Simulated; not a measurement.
# V_Ga (0) in a 54-atom cell of GaN (F-43m), part 2 of 2

One charge state (0) of a vacancy in GaN (F-43m), run in a cell of 54 host atoms with 1 Ga taken out.

Plane-wave PAW DFT, r2SCAN and HSE06; relaxation and single points of a defect supercell.

So far: The starting structure; Relaxation, r2SCAN; Single point on the relaxed structure.

**3. Single point on the relaxed structure (continued)**

Level of this step: plane-wave PAW DFT, r2SCAN; single point of a supercell; PAW set soft_1.

From eigenstates.tsv, first k-point; energies on the run's zero. The participation number counts the atoms that a state is spread over, of 53; bands count from 0.

```tsv
spin	band	energy (eV)	occupation	participation	largest share on	share
down	230	8.245	1.00	28.4	N41	0.06
down	231	8.432	1.00	30.2	N35	0.08
down	232	8.441	1.00	30.4	N35	0.07
down	233	8.823	1.00	28.4	N35	0.07
down	234	8.836	1.00	29.1	N35	0.05
down	235	9.147	1.00	7.8	N35	0.30
down	236	9.892	0.00	5.3	N35	0.34
down	237	10.304	0.00	3.8	N34	0.36
down	238	11.969	0.00	51.7	N10	0.02
down	239	13.659	0.00	50.3	Ga36	0.03
down	240	13.784	0.00	48.6	Ga27	0.03
up	231	8.225	1.00	25.8	N30	0.08
up	232	8.386	1.00	29.4	N35	0.09
up	233	8.468	1.00	33.1	N34	0.05
up	234	8.589	1.00	5.1	N35	0.42
up	235	8.826	1.00	30.7	N22	0.05
up	236	8.894	1.00	34.8	N35	0.04
up	237	10.189	0.00	2.2	N18	0.66
up	238	11.936	0.00	51.7	N10	0.02
up	239	13.638	0.00	50.8	Ga36	0.03
up	240	13.780	0.00	48.0	Ga9	0.03
up	241	13.782	0.00	48.6	Ga9	0.03
```

Under r2SCAN at the first k-point of a 2×2×2 shifted mesh, the highest filled state is spin down, spread over 8 of 53 atoms, and the lowest empty one, 0.74 eV above it, is spin down, spread over 5 of 53 atoms.

The largest moments in the atoms' spheres: N18 -0.60, N34 0.49, N30 0.49, N35 0.28, N24 0.07, N32 0.07 μB.

**4. Single point on the relaxed structure, HSE06**

Exact exchange opens the gap and lessens the self-interaction that spreads bound carriers; this run is a single point, since a relaxation would cost many times more. This run also reports how far each state near the gap is spread, and the spin density at the nuclei.

Input file q0_M1.hybm/input.yaml:

```yaml
crystal:
  checkpoint: "../q0_M1.relax.run"
  host: checkpoint
basis:
  ecutwfc: 420
  xc_grid: 2
hamiltonian:
  xc: hse06
  pseudopotentials: { kind: paw, paw: { folder: soft_1 } }
kpoints:
  mp_grid: { grid: [2, 2, 2], shift: [0.5, 0.5, 0.5] }
magnetization:
  spin_polarized: true
  initial_magnetization: 1
  spin_locking: { lock_magnetization: hard }
scf:
  occupations: { method: fermi_dirac, width: 0.01 }
  max_iter: 60
output:
  forces: true
  charged_corrections:
    epsilon: 6.0
    static_epsilon: 10.56
    defect_position: [0.333333, 0.666667, 0.666667]
  eigenvalues: true
  eigenstates: { localisation: true }
  efg: {}
checkpoint:
  write: "../q0_M1.hybm.run"
  compress: false
  write_wavefunctions: false
  write_every: 100000
```

Started as:

```bash
$ dft run input.yaml --threads 32 --pin off --max-ram 84787MiB --backend cuda --events-out ev --progress --plain --runs-dir out --max-vram 78GiB
```

Numbers of over 12 decimals in the logs are rounded to 6 here.

The program printed:

```text
[...]
Crystal: 53 atoms, lattice volume = 614.353 Å³
Basis set: ecut = 420 eV, 12039 PW (Γ), exchange–correlation on 128×128×128 points (8 copies of the dense FFT grid, shifted against one another)
Bands: 290, of which v1, the nominal top of the filled ones, is band 237 counted from 1 (236 counted from 0)
Symmetry: 1 space group operations
[...]
k-points: 4 of 8 (time reversal used)
[...]
Starting moments: Σ|m| = 2.00599 μB on 4 of 53 sites
[...]
SCF iter   2: F=—  HF=-108745.150654 eV  |Δ(HF+E_count)|=    1.55e1  Δρ=3.36e-2 (↑3.36e-2 ↓2.98e-2)  dr2=2.03e1  dr2_m=2.18e-1  M=1.000 μB ∫|m|=1.355 μB  Hψ=5652
[...]
SCF iter  21: F=-108743.276188 eV  HF=-108743.276197 eV  |Δ(HF+E_count)|=   3.59e-6  Δρ=3.19e-5 (↑2.65e-5 ↓3.19e-5)  dr2=1.24e-5  dr2_m=3.14e-6  M=1.000 μB ∫|m|=2.788 μB  Hψ=4341
[...]
hybrid SCF converged: 3 outer / 30 inner (+21 warm-up), last move |dexx| = 1.05e-6 eV, tail = 8.41e-9 eV
Magnetization: 1.0000 μB (237.0000 up, 236.0000 down)
Absolute magnetization: 3.2813 μB (∫|ρ↑−ρ↓|, with the PAW one-centre terms)
[...]
Per-site moments (μB) at R_I (Å): [(-3.8875598429351425e-5, 0.803470), (-0.00170646, 0.803304), (-1.532243088827402e-5, 0.803122), [... 6 left out ...]
Free energy (F): -108755.256713 eV
Frozen-core exchange: fock
[...]
Internal energy: -108755.256713 eV  (E = F + TS)
E sigma→0 (E₀):  -108755.256713 eV
Fermi energy:    9.579738 (↑ 9.373167, ↓ 9.579738) eV
[...]
--- Forces (eV/Å), atoms counted from 1 ---
  atom   1  Ga    -0.01387260     0.00678710     0.00691515
  atom   2  N      0.02184440     0.00107876     0.00218767
  [... 4 atoms left out ...]
  [... 47 more lines of this table ...]
  max |Σ_I F_I| component: 6.32e-6 eV/Å
[...]
--- Band table (eV; the first three rows and the last of 8) ---
[...]
```

It took 45 s on 1 × NVIDIA GB200 with 32 threads of Arm Neoverse V2, shared host; peak memory 4 GiB.

Under HSE06 at a 2×2×2 shifted mesh the largest force component on this structure is 0.21 eV/Å, so it isn't at rest in these settings.

Under HSE06 at the first k-point of a 2×2×2 shifted mesh, the highest filled state is spin down, spread over 5 of 53 atoms, and the lowest empty one, 1.16 eV above it, is spin down, spread over 6 of 53 atoms.

The largest moments in the atoms' spheres: N18 -0.62, N34 0.54, N30 0.54, N35 0.23, N24 0.06, N32 0.06 μB.

From the caveats of place-levels on the HSE06 run of this state at a 2×2×2 shifted mesh, each cut to its opening words:

- charge 0 (1 μB): it set out from the moments of a save, which an earlier run chose
- charge 0 (1 μB): flagged: stability check not made

**5. Outcome**

```yaml
charge: 0
total_moment: 1.00 μB, locked in the input
energy_over_the_lowest_state_of_this_charge_uncorrected: 0.09 eV
energy_gained_in_the_first_finished_relaxation_of_this_state_as_set_up: 1.71 eV, from the randomly displaced start
largest_displacement_from_the_ideal_sites_r2scan: 0.25 Å
atoms_nearest_to_the_centre_r2scan: N 2.07, N 2.15, N 2.15, N 2.20, Ga 3.15, Ga 3.15, Ga 3.15, Ga 3.18, Ga 3.18, Ga 3.18, Ga 3.19, Ga 3.19, Ga 3.19, Ga 3.20 Å
highest_filled_state_at_the_first_k_point_r2scan_2x2x2_shifted_mesh: spin down, spread over 8 of 53 atoms
lowest_empty_state_at_the_first_k_point_r2scan_2x2x2_shifted_mesh: 0.74 eV above it, spin down, spread over 5 of 53 atoms
largest_moment_in_an_atom_s_sphere_r2scan_2x2x2_shifted_mesh: -0.60 μB on N18, 2.2 Å from the centre
highest_filled_state_at_the_first_k_point_hse06_2x2x2_shifted_mesh: spin down, spread over 5 of 53 atoms
lowest_empty_state_at_the_first_k_point_hse06_2x2x2_shifted_mesh: 1.16 eV above it, spin down, spread over 6 of 53 atoms
largest_moment_in_an_atom_s_sphere_hse06_2x2x2_shifted_mesh: -0.62 μB on N18, 2.2 Å from the centre
```

**Reading.** With three holes on this vacancy, spin 3/2 (3 μB) is the likely ground state, so this state at a lower moment may be an excited one. place-levels (HSE06) holds charge 0 at 3 μB (lowest) and 1 μB (0.09 eV over the lowest), and puts (+1/0) at 0.54 eV and (0/−1) at 1.55 eV above the valence top, with a gap of 3.00 eV. At charge 0 the cell relaxes by 1.71 eV from its start (a figure that depends in part on that start) in its first finished relaxation; after the last one (r2SCAN) atoms stand up to 0.25 Å from the ideal sites; at the first k-point (r2SCAN, 2×2×2 shifted mesh) the highest filled state is spread over 8 of 53 atoms and the lowest empty one lies 0.74 eV above it. Another run of this charge, with another spin or start, lies 0.09 eV lower under HSE06 at a 2×2×2 shifted mesh, a margin that sampling or further relaxation can turn. The energy fell by 1.709 eV from the randomly displaced start; against the sites as typed, N18 ends farthest off, by 0.25 Å, once the mean shift is taken out. What this leaves open (r2SCAN results): r2SCAN makes the gap too small and tends to spread out bound carriers.

[Logs are printed without paths, hosts, clocks, repeated set-up lines and the standing remarks that a program may print on its own settings, such as how far it seeks lower states.]

[Hosts, paths, dates, database ids (printed as entryN), source tags and the programs' standing remarks are cut or masked in the printed files.]

[A defect's name tells the site on which it was built; relaxed atoms can leave that site.]

[For some hosts the program warned that the k-mesh of the response run may be too coarse for force constants and the static dielectric constant; such warnings are not shown here.]
